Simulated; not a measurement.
# Straining CsHS (I4/m): density functionals against G0W0, part 4 of 5

Does the cheap functional get the change of gap under strain right for CsHS (I4/m)?

A semilocal functional, HSE06 and G0W0, plane waves, PAW. Known limits of the many-body steps: not at the basis limit; no spin-orbit coupling; coarse k mesh.

So far. Step 16 (Uniaxial along z +2.0 %: G0W0): The gap on the mesh goes from 3.54 eV to 5.38 eV, a correction of +1.84 eV. Between the two edge states, bare exchange in place of the xc potential would open the gap by 7.58 eV, and correlation takes back 5.74 eV. Step 17 (Uniaxial along z +2.0 %: HSE06): The gap stands +1.09 eV against PBE.

## Step 18: Biaxial in xy +2.0 %: relaxing the ions

This step: DFT, PBE, plane waves, PAW; PAW set soft_1.

The cell differs from the one that the last finished run ended in (a 7.508 → 7.544 Å, b 7.508 → 7.544 Å, c 7.508 → 7.544 Å, α 112.8 → 111.6°, β 112.8 → 111.6°, γ 103.0 → 105.2°).

Input file input.yaml:

```yaml
crystal:
  lattice:
    - [-4.2380606331, 4.2380606331, 4.58144418]
    - [4.2380606331, -4.2380606331, 4.58144418]
    - [4.2380606331, 4.2380606331, -4.58144418]
  atoms:
    - { symbol: Cs, position: [0.25, 0.75, 0.5] }
    - { symbol: Cs, position: [0.2702754594, 0.2702754594, 0.0] }
    - { symbol: Cs, position: [0.7297245406, 0.7297245406, 0.0] }
    - { symbol: Cs, position: [0.75, 0.25, 0.5] }
    - { symbol: H, position: [0.08453739, 0.2386240677, 0.3231614578] }
    - { symbol: H, position: [0.2386240677, 0.91546261, 0.1540866777] }
    - { symbol: H, position: [0.7613759323, 0.08453739, 0.8459133223] }
    - { symbol: H, position: [0.91546261, 0.7613759323, 0.6768385422] }
    - { symbol: S, position: [0.23749377, 0.7510978029, 0.9885915729] }
    - { symbol: S, position: [0.2489021971, 0.23749377, 0.4863959671] }
    - { symbol: S, position: [0.7510978029, 0.76250623, 0.5136040329] }
    - { symbol: S, position: [0.76250623, 0.2489021971, 0.0114084271] }
kpoints:
  mp_grid: { grid: [4, 4, 4] }
hamiltonian:
  xc: pbe
  pseudopotentials: { kind: paw, paw: { folder: soft_1 } }
scf:
  occupations: { method: fermi_dirac, width: 0.02 }
relax:
  f_tol: 0.01
output:
  write_density: true
  write_potential: true
  elf: true
  volumetric_format: npy
```

Launch:

```bash
$ dft run input.yaml --threads 2 --pin off --max-ram 92160MiB --backend cuda --events-out ev --progress --plain --runs-dir out --devices 1 --max-vram 13GiB
```

Numbers of over 12 decimals in the logs are rounded to 6 here.

Output:

```text
GPUs: using 1 of 1 available (devices: 1).
[...]
GPU FFT provider: cuFFT
GPU libraries: cuBLAS 13.8.2, cuFFT 12.4.0, cuSOLVER 12.3.4
Crystal: 12 atoms, lattice volume = 329.152 Å³
Basis set: ecut = 420 eV, 6403 PW (Γ), exchange–correlation on 108×108×108 points (8 copies of the dense FFT grid, shifted against one another)
Bands: 44, of which v1, the nominal top of the filled ones, is band 32 counted from 1 (31 counted from 0)
[...]
- { symbol: Cs, position: [0.75, 0.250000, 0.500000] }
    - { symbol: H, position: [0.089230, 0.238576, 0.327807] }
    - { symbol: H, position: [0.238576, 0.910770, 0.149346] }
    - { symbol: H, position: [0.761424, 0.089230, 0.850654] }
    - { symbol: H, position: [0.910770, 0.761424, 0.672193] }
    - { symbol: S, position: [0.236631, 0.749862, 0.986493] }
    - { symbol: S, position: [0.250138, 0.236631, 0.486770] }
    - { symbol: S, position: [0.749862, 0.763369, 0.513230] }
    - { symbol: S, position: [0.763369, 0.250138, 0.013507] }
[key lines of the parts left out:]
SCF converged after 5 iterations
Free energy (F): -26364.812930 eV
Fermi energy:    5.018797 eV
```

It took 14 s on 1 × NVIDIA H100 80GB HBM3 (shared by 6 runs) with 2 threads of AMD EPYC 7R13 (Zen 3), shared host; peak memory 1.1 GiB.

The steps of the relaxation:

| step | energy less that of the first step (eV) | largest force component (eV/Å) |
| --- | --- | --- |
| 1 | 0.0000 | 0.5785 |
| 2 | -0.0272 | 0.2617 |
| 3 | -0.0346 | 0.0231 |
| 4 | -0.0348 | 0.0085 |

Forces are held to the 8 operations that the run works with; a distortion that breaks them can't arise in this run.

The atoms that moved most (Å):

| atom | dx | dy | dz | length |
| --- | --- | --- | --- | --- |
| H7 | 0.040 | 0.000 | 0.000 | 0.040 |
| H8 | 0.000 | -0.040 | 0.000 | 0.040 |
| H5 | 0.000 | 0.040 | 0.000 | 0.040 |
| H6 | -0.040 | 0.000 | 0.000 | 0.040 |
| S12 | 0.010 | 0.007 | 0.000 | 0.013 |
| S10 | -0.007 | 0.010 | 0.000 | 0.013 |
| S9 | -0.010 | -0.007 | 0.000 | 0.013 |
| S11 | 0.007 | -0.010 | 0.000 | 0.013 |

The relaxed structure:

```cif
data_structure
_symmetry_space_group_name_H-M 'P 1'
_symmetry_Int_Tables_number 1
_cell_length_a 7.5440
_cell_length_b 7.5440
_cell_length_c 7.5440
_cell_angle_alpha 111.642
_cell_angle_beta 111.642
_cell_angle_gamma 105.211
_cell_volume 329.15
loop_
_atom_site_label
_atom_site_type_symbol
_atom_site_fract_x
_atom_site_fract_y
_atom_site_fract_z
_atom_site_occupancy
Cs1 Cs 0.25000 0.75000 0.50000 1
Cs2 Cs 0.26911 0.26911 0.00000 1
Cs3 Cs 0.73089 0.73089 0.00000 1
Cs4 Cs 0.75000 0.25000 0.50000 1
H5 H 0.08923 0.23858 0.32781 1
H6 H 0.23858 0.91077 0.14935 1
H7 H 0.76142 0.08923 0.85065 1
H8 H 0.91077 0.76142 0.67219 1
S9 S 0.23663 0.74986 0.98649 1
S10 S 0.25014 0.23663 0.48677 1
S11 S 0.74986 0.76337 0.51323 1
S12 S 0.76337 0.25014 0.01351 1
```

## Step 19: Biaxial in xy +2.0 %: PBE

Input file input.yaml:

```yaml
crystal:
  lattice:
    - [-4.2380606331, 4.2380606331, 4.58144418]
    - [4.2380606331, -4.2380606331, 4.58144418]
    - [4.2380606331, 4.2380606331, -4.58144418]
  atoms:
    - { symbol: Cs, position: [0.25, 0.75, 0.5] }
    - { symbol: Cs, position: [0.2691067391, 0.2691067391, 0.0] }
    - { symbol: Cs, position: [0.7308932609, 0.7308932609, 0.0] }
    - { symbol: Cs, position: [0.75, 0.25, 0.5] }
    - { symbol: H, position: [0.0892303574, 0.2385761946, 0.327806552] }
    - { symbol: H, position: [0.2385761946, 0.9107696426, 0.1493458372] }
    - { symbol: H, position: [0.7614238054, 0.0892303574, 0.8506541628] }
    - { symbol: H, position: [0.9107696426, 0.7614238054, 0.672193448] }
    - { symbol: S, position: [0.2366313961, 0.7498618201, 0.9864932162] }
    - { symbol: S, position: [0.2501381799, 0.2366313961, 0.486769576] }
    - { symbol: S, position: [0.7498618201, 0.7633686039, 0.513230424] }
    - { symbol: S, position: [0.7633686039, 0.2501381799, 0.0135067838] }
kpoints:
  mp_grid: { grid: [4, 4, 4] }
  band_path:
    path:
      - [0.0, 0.0, 0.0]
      - [0.0, 0.0, 0.5]
      - [0.25, 0.25, 0.25]
      - [0.0, 0.5, 0.0]
      - [0.5, 0.5, -0.5]
      - [0.45562182, 0.54437818, -0.45562182]
      - [-0.45562182, 0.45562182, 0.45562182]
      - [-0.41124364, 0.41124364, 0.5]
    npoints: 1
hamiltonian:
  xc: pbe
  pseudopotentials: { kind: paw, paw: { folder: soft_1 } }
scf:
  occupations: { method: fermi_dirac, width: 0.02 }
  n_extra_bands: 8
output:
  eigenvalues: true
  forces: true
  stress: true
```

Output:

```text
[...]
GPUs: using 1 of 1 available (devices: 1).
[...]
GPU FFT provider: cuFFT
GPU libraries: cuBLAS 13.8.2, cuFFT 12.4.0, cuSOLVER 12.3.4
Crystal: 12 atoms, lattice volume = 329.152 Å³
Basis set: ecut = 420 eV, 6403 PW (Γ), exchange–correlation on 108×108×108 points (8 copies of the dense FFT grid, shifted against one another)
[...]
k-point 0: bands = [... 28 lower, 3.1062, 3.1136, 3.2386, 3.3345, 6.7019, 6.7975, 7.1543, 7.3477, ... 4 higher]
  k-point 1: bands = [... 28 lower, 2.9452, 2.9550, 3.1910, 3.2511, 7.2853, 7.3335, 7.5373, 7.7896, ... 4 higher]
  k-point 2: bands = [... 28 lower, 2.8009, 2.8227, 3.1563, 3.1586, 8.0217, 8.0692, 8.4041, 8.4723, ... 4 higher]
  k-point 13: bands = [... 28 lower, 2.7963, 2.7963, 3.0218, 3.0218, 7.9040, 8.1809, 8.2264, 8.3553, ... 4 higher]
[key lines of the parts left out:]
SCF converged after 8 iterations
Free energy (F): -26364.812930 eV
Fermi energy:    5.018853 eV
P = ⅓ Tr σ = -0.0077 GPa (-0.077 kbar)
```

The job ended after 9 s (1 × NVIDIA H100 80GB HBM3 (shared by 6 runs) with 2 threads; peak memory 0.99 GiB).

This step gave:

| Property | Result |
| --- | --- |
| pressure | -0.007666 GPa |
| gap | 3.367 eV |
| valence top at | Γ |
| conduction bottom at | Γ |
| least direct gap | 3.367 eV |

The gap is direct, at Γ.

## Step 20: Biaxial in xy +2.0 %: G0W0

This step: G0W0 on PBE, plane waves, PAW; PAW set soft_1.

input.yaml, the sections that differ from step 19:

```yaml
kpoints:
  mp_grid: { grid: [2, 2, 2] }
scf:
  occupations: { method: fixed }
gw:
  n_empty_bands: 1064
  ecut_chi: 130.0
  qp_bands: [v4, c4]
  qp_kpoints: band_edges
  screening: { model: contour_deformation }
# crystal, hamiltonian: as in step 19
# output: removed
```

Output:

```text
GPUs: using 1 of 1 available (devices: 1).
[...]
GPU FFT provider: cuFFT
GPU libraries: cuBLAS 13.8.2, cuFFT 12.4.0, cuSOLVER 12.3.4
Crystal: 12 atoms, lattice volume = 329.152 Å³
Basis set: ecut = 420 eV, 6403 PW (Γ)
Bands: 44, of which v1, the nominal top of the filled ones, is band 32 counted from 1 (31 counted from 0)
Symmetry: 8 space group operations
[...]
k-points: 4 of 8
[...]
0    36      7.3533    -5.3850    -3.5496    -9.6440  0.8149     8.0692     8.0627  root
[...]
3    33      7.9105    -4.9123    -3.5757    -9.2435  0.8080     8.6740     8.6660  root
     3    34      8.1799    -4.2649    -3.6964    -8.6421  0.8225     8.8675     8.8606  root
     3    35      8.2271    -4.4025    -3.6861    -8.7454  0.8205     8.8901     8.8838  root
     3    36      8.3543    -4.1692    -3.7006    -8.5293  0.8219     9.0204     9.0139  root
[key lines of the parts left out:]
SCF converged after 8 iterations
Free energy (F): -26364.746724 eV
Fermi energy:    3.348454 eV
```

It took 36 s on 1 × NVIDIA H100 80GB HBM3 (shared by 6 runs) with 2 threads; peak memory 2.4 GiB; 60 s of CPU time.

This step gave:

| Property | Result |
| --- | --- |
| bands summed | 1096 |
| RPA ε∞ on this mesh (eigenvalues) | 3.168, 3.282, 3.282 |
| plane waves in the screening matrix | 1089 |
| G0W0 gap on the mesh | 5.235 eV |
| k of the valence top | 0, 0, 0 |
| k of the conduction bottom | 0, 0, 0 |
| starting gap on the mesh | 3.359 eV |
| least direct G0W0 gap on the computed points | 5.235 eV |

The gap on the mesh goes from 3.36 eV to 5.23 eV, a correction of +1.88 eV. Between the two edge states, bare exchange in place of the xc potential would open the gap by 7.55 eV, and correlation takes back 5.68 eV.

## Step 21: Biaxial in xy +2.0 %: HSE06

This step: DFT, HSE06, plane waves, PAW; PAW set soft_1.

input.yaml, as its differences from that of step 20:

```diff
@@ -20,4 +20,15 @@
   mp_grid: { grid: [2, 2, 2] }
+  band_path:
+    path:
+      - [0.0, 0.0, 0.0]
+      - [0.0, 0.0, 0.5]
+      - [0.25, 0.25, 0.25]
+      - [0.0, 0.5, 0.0]
+      - [0.5, 0.5, -0.5]
+      - [0.45562182, 0.54437818, -0.45562182]
+      - [-0.45562182, 0.45562182, 0.45562182]
+      - [-0.41124364, 0.41124364, 0.5]
+    npoints: 1
 hamiltonian:
-  xc: pbe
+  xc: hse06
   pseudopotentials: { kind: paw, paw: { folder: soft_1 } }
@@ -25,7 +36,4 @@
   occupations: { method: fixed }
-gw:
-  n_empty_bands: 1064
-  ecut_chi: 130.0
-  qp_bands: [v4, c4]
-  qp_kpoints: band_edges
-  screening: { model: contour_deformation }
+  n_extra_bands: 8
+output:
+  eigenvalues: true
```

Output:

```text
[...]
GPUs: using 1 of 1 available (devices: 1).
[...]
GPU FFT provider: cuFFT
GPU libraries: cuBLAS 13.8.2, cuFFT 12.4.0, cuSOLVER 12.3.4
Crystal: 12 atoms, lattice volume = 329.152 Å³
Basis set: ecut = 420 eV, 6403 PW (Γ)
Bands: 40, of which v1, the nominal top of the filled ones, is band 32 counted from 1 (31 counted from 0)
Symmetry: 8 space group operations
[...]
k-points: 4 of 8
[...]
E sigma→0 (E₀):  -26387.201681 eV
Fermi energy:    2.601613 eV
[...]
--- Band table (eV) ---
  k-point 0: bands = [... 28 lower, 2.3762, 2.3828, 2.4994, 2.6016, 7.0713, 7.1423, 7.4547, 7.7544, ... 4 higher]
  k-point 1: bands = [... 28 lower, 2.0642, 2.0851, 2.4177, 2.4201, 8.3969, 8.4608, 8.7738, 8.8337, ... 4 higher]
  k-point 2: bands = [... 28 lower, 2.2045, 2.2286, 2.2617, 2.2940, 8.0369, 8.0530, 8.3916, 8.4328, ... 4 higher]
  k-point 3: bands = [... 28 lower, 2.0555, 2.0555, 2.2808, 2.2808, 8.3396, 8.5653, 8.6129, 8.7400, ... 4 higher]
[key lines of the parts left out:]
Free energy (F): -26387.201681 eV
```

It took 33 s on 1 × NVIDIA H100 80GB HBM3 (shared by 6 runs) with 2 threads; peak memory 1.1 GiB; 50 s of CPU time.

Numbers from this step:

* gap: 4.470 eV
* valence top at: Γ
* conduction bottom at: Γ
* least direct gap: 4.470 eV

The gap stands +1.10 eV against PBE.

## Step 22: Uniaxial along x -2.0 %: relaxing the ions

This step: DFT, PBE, plane waves, PAW; PAW set soft_1.

The cell differs from the one that the last finished run ended in (a 7.544 → 7.405 Å, b 7.544 → 7.405 Å, c 7.544 → 7.405 Å, α 111.6 → 113.3°, γ 105.2 → 103.6°).

Input file input.yaml:

```yaml
crystal:
  lattice:
    - [-4.0718621769, 4.154961405, 4.58144418]
    - [4.0718621769, -4.154961405, 4.58144418]
    - [4.0718621769, 4.154961405, -4.58144418]
  atoms:
    - { symbol: Cs, position: [0.25, 0.75, 0.5] }
    - { symbol: Cs, position: [0.2702754594, 0.2702754594, 0.0] }
    - { symbol: Cs, position: [0.7297245406, 0.7297245406, 0.0] }
    - { symbol: Cs, position: [0.75, 0.25, 0.5] }
    - { symbol: H, position: [0.08453739, 0.2386240677, 0.3231614578] }
    - { symbol: H, position: [0.2386240677, 0.91546261, 0.1540866777] }
    - { symbol: H, position: [0.7613759323, 0.08453739, 0.8459133223] }
    - { symbol: H, position: [0.91546261, 0.7613759323, 0.6768385422] }
    - { symbol: S, position: [0.23749377, 0.7510978029, 0.9885915729] }
    - { symbol: S, position: [0.2489021971, 0.23749377, 0.4863959671] }
    - { symbol: S, position: [0.7510978029, 0.76250623, 0.5136040329] }
    - { symbol: S, position: [0.76250623, 0.2489021971, 0.0114084271] }
kpoints:
  mp_grid: { grid: [4, 4, 4] }
hamiltonian:
  xc: pbe
  pseudopotentials: { kind: paw, paw: { folder: soft_1 } }
scf:
  occupations: { method: fermi_dirac, width: 0.02 }
relax:
  f_tol: 0.01
```

Output:

```text
GPUs: using 1 of 1 available (devices: 1).
[...]
GPU FFT provider: cuFFT
GPU libraries: cuBLAS 13.8.2, cuFFT 12.4.0, cuSOLVER 12.3.4
Crystal: 12 atoms, lattice volume = 310.043 Å³
Basis set: ecut = 420 eV, 6095 PW (Γ), exchange–correlation on 100×100×100 points (8 copies of the dense FFT grid, shifted against one another)
Bands: 44, of which v1, the nominal top of the filled ones, is band 32 counted from 1 (31 counted from 0)
[...]
- { symbol: Cs, position: [0.749078, 0.249078, 0.500000] }
    - { symbol: H, position: [0.083317, 0.240129, 0.323446] }
    - { symbol: H, position: [0.237764, 0.917875, 0.155639] }
    - { symbol: H, position: [0.762236, 0.082125, 0.844361] }
    - { symbol: H, position: [0.916683, 0.759871, 0.676554] }
    - { symbol: S, position: [0.236908, 0.750031, 0.986940] }
    - { symbol: S, position: [0.247690, 0.238755, 0.486445] }
    - { symbol: S, position: [0.752310, 0.761245, 0.513555] }
    - { symbol: S, position: [0.763092, 0.249969, 0.013060] }
[key lines of the parts left out:]
SCF converged after 3 iterations
Free energy (F): -26364.772604 eV
Fermi energy:    5.485031 eV
```

It took 11 s on 1 × NVIDIA H100 80GB HBM3 (shared by 6 runs) with 2 threads; peak memory 0.98 GiB; 13 s of CPU time.

Step by step:

| step | energy less that of the first step (eV) | largest force component (eV/Å) |
| --- | --- | --- |
| 1 | 0.0000 | 0.6759 |
| 2 | -0.0143 | 0.2864 |
| 3 | -0.0186 | 0.0051 |
| 4 | -0.0186 | 0.0051 |

Forces are held to the 4 operations that the run works with; a distortion that breaks them can't arise in this run.

The atoms that moved most (Å):

| atom | dx | dy | dz | length |
| --- | --- | --- | --- | --- |
| H6 | 0.020 | -0.007 | 0.000 | 0.021 |
| H7 | -0.020 | 0.007 | 0.000 | 0.021 |
| H5 | 0.012 | -0.010 | 0.000 | 0.016 |
| H8 | -0.012 | 0.010 | 0.000 | 0.016 |
| S11 | -0.010 | 0.010 | 0.000 | 0.014 |
| S10 | 0.010 | -0.010 | 0.000 | 0.014 |
| S12 | 0.009 | 0.005 | 0.000 | 0.010 |
| S9 | -0.009 | -0.005 | 0.000 | 0.010 |

## Step 23: Uniaxial along x -2.0 %: PBE

Input file input.yaml:

```yaml
crystal:
  lattice:
    - [-4.0718621769, 4.154961405, 4.58144418]
    - [4.0718621769, -4.154961405, 4.58144418]
    - [4.0718621769, 4.154961405, -4.58144418]
  atoms:
    - { symbol: Cs, position: [0.2509215839, 0.7509215839, 0.5] }
    - { symbol: Cs, position: [0.2706828547, 0.2706828547, 0.0] }
    - { symbol: Cs, position: [0.7293171453, 0.7293171453, 0.0] }
    - { symbol: Cs, position: [0.7490784161, 0.2490784161, 0.5] }
    - { symbol: H, position: [0.0833168968, 0.2401286115, 0.3234455083] }
    - { symbol: H, position: [0.2377641069, 0.9178746188, 0.1556387257] }
    - { symbol: H, position: [0.7622358931, 0.0821253812, 0.8443612743] }
    - { symbol: H, position: [0.9166831032, 0.7598713885, 0.6765544917] }
    - { symbol: S, position: [0.2369084852, 0.7500310284, 0.9869395137] }
    - { symbol: S, position: [0.2476895094, 0.2387552463, 0.4864447557] }
    - { symbol: S, position: [0.7523104906, 0.7612447537, 0.5135552443] }
    - { symbol: S, position: [0.7630915148, 0.2499689716, 0.0130604863] }
kpoints:
  mp_grid: { grid: [4, 4, 4] }
  band_path:
    path:
      - [0.0, 0.0, 0.0]
      - [0.0, 0.0, 0.5]
      - [0.25, 0.25, 0.25]
      - [0.0, 0.5, 0.0]
      - [0.5, 0.5, -0.5]
      - [0.45562182, 0.54437818, -0.45562182]
      - [-0.45562182, 0.45562182, 0.45562182]
      - [-0.41124364, 0.41124364, 0.5]
    npoints: 1
hamiltonian:
  xc: pbe
  pseudopotentials: { kind: paw, paw: { folder: soft_1 } }
scf:
  occupations: { method: fermi_dirac, width: 0.02 }
  n_extra_bands: 8
output:
  eigenvalues: true
  forces: true
  stress: true
  write_density: true
  write_potential: true
  elf: true
  volumetric_format: npy
```

Output:

```text
[...]
GPUs: using 1 of 1 available (devices: 1).
[...]
GPU FFT provider: cuFFT
GPU libraries: cuBLAS 13.8.2, cuFFT 12.4.0, cuSOLVER 12.3.4
Crystal: 12 atoms, lattice volume = 310.043 Å³
Basis set: ecut = 420 eV, 6095 PW (Γ), exchange–correlation on 100×100×100 points (8 copies of the dense FFT grid, shifted against one another)
[...]
k-point 0: bands = [... 28 lower, 3.6050, 3.6124, 3.6623, 3.7515, 7.2177, 7.4034, 7.5580, 7.8293, ... 4 higher]
  k-point 1: bands = [... 28 lower, 3.4055, 3.4216, 3.5951, 3.6528, 7.7634, 7.8869, 8.1982, 8.3156, ... 4 higher]
  k-point 2: bands = [... 28 lower, 3.2378, 3.2682, 3.5295, 3.5579, 8.5895, 8.7394, 9.0171, 9.0584, ... 4 higher]
  k-point 23: bands = [... 28 lower, 3.2786, 3.2889, 3.3506, 3.3893, 8.3134, 8.6145, 8.7382, 8.8634, ... 4 higher]
[key lines of the parts left out:]
SCF converged after 8 iterations
Free energy (F): -26364.772604 eV
Fermi energy:    5.485083 eV
P = ⅓ Tr σ = 0.8155 GPa (8.155 kbar)
```

Wall time 7.8 s (1 × NVIDIA H100 80GB HBM3 (shared by 6 runs) with 2 threads); peak memory 1.1 GiB.

This step gave:

```yaml
pressure: 0.8155 GPa
gap: 3.466 eV
valence_top_at: Γ
conduction_bottom_at: Γ
least_direct_gap: 3.466 eV
```

The gap is direct, at Γ.

(Continued in part 5 of 5.)

[Paths, hosts, dates, memory and timing lines, banners, echoed tables and standing remarks are left out of the program output.]

[Logs are printed without paths, hosts, clocks, repeated set-up lines and the standing remarks that a program may print on its own settings, such as how far it seeks lower states.]

[Runs of the session that timed out or met a known fault of the program may be left out.]

[Cells called generated may have been cut or substituted from an entry of the Crystallography Open Database or the Materials Project.]

[Hosts, paths, dates, database ids (printed as entryN), source tags and the programs' standing remarks are cut or masked in the printed files.]
